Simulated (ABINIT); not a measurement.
CdS (Greenockite), treated twice.

```
Cd S
1.0
     4.13700    0.00000    0.00000
    -2.06850    3.58275    0.00000
     0.00000    0.00000    6.71440
Cd S
2 2
Direct
  0.66667 0.33333 0.00000
  0.33333 0.66667 0.50000
  0.66667 0.33333 0.37500
  0.33333 0.66667 0.87500
```

The cell and positions come from the Crystallography Open Database and are kept as given unless a step says otherwise.

The first (ABINIT, G0W0 on PBE, norm-conserving files, 3×3×2 mesh, 147 bands, screening to 130.6 eV, Godby-Needs plasmon pole) moved the gap on the mesh from 1.20 eV to 2.03 eV.

What gap does the second give (ABINIT, evGW on PBE, norm-conserving files, 3×3×2 mesh, 147 bands, screening to 130.6 eV, Godby-Needs plasmon pole, carried to self-consistency)?

2.42 eV, that is +0.39 eV from the first. Updating W too weakens the screening and widens the gap further.

The 3×3×2 mesh is coarse for this cell, which bears on the long-range parts of exchange and screening.

In the updated screening the q = 0 part is built from Kohn-Sham bands under a rigid shift, the other q from the quasiparticle levels.

Wall times in the study that this comes from, which may hold more runs than are used here (ABINIT, PBE, CdS, 4 atoms, cutoff 47 Ha), on shared hosts:

| run | k-mesh | bands | screening cutoff | frequencies | hardware | runs | wall time |
| --- | --- | --- | --- | --- | --- | --- | --- |
| SCF | 3×3×4 | – | – | – | 8 MPI ranks of Arm Neoverse V1 | 1 | 37 s |
| states at fixed density | 3×3×2 | 161 | – | – | 6 MPI ranks of Arm Neoverse V1 | 1 | 87 s |
| screening | 3×3×2 | 147 | 4.8 Ha | plasmon pole | 8 MPI ranks of Arm Neoverse V1 | 1 | 39 s |
| G0W0 self-energy | 3×3×2 | 147 | 4.8 Ha | plasmon pole | 8 MPI ranks of Arm Neoverse V1 | 1 | 6.1 s |
| screening, one cycle | 3×3×2 | 147 | 4.8 Ha | plasmon pole | 8 MPI ranks of Arm Neoverse V1 | 6 | 21 to 22 s each |
| evGW self-energy, one cycle | 3×3×2 | 147 | 4.8 Ha | plasmon pole | 8 MPI ranks of Arm Neoverse V1 | 3 | 2.4 min each |

Each time is that of one step. Some steps read the files of earlier runs, which need not all be listed here.

[Paths, hosts, dates, memory and timing lines, banners, echoed tables and standing remarks are left out of the program output.]

[Logs are printed without paths, hosts, clocks, repeated set-up lines and the standing remarks that a program may print on its own settings, such as how far it seeks lower states.]

[Runs of the session that timed out or met a known fault of the program may be left out.]

[Hosts, paths, dates, database ids (printed as entryN), source tags and the programs' standing remarks are cut or masked in the printed files.]

[G0W0 gaps are taken among the corrected bands and points alone; a level outside them can change the order at an edge.]

[Where the unnamed code stands beside ABINIT at settings called matched, ABINIT's density can come from a denser mesh and the files from another edition; pairs whose starting gaps differed by over 0.03 eV were left out, so agreement reads better than it is.]
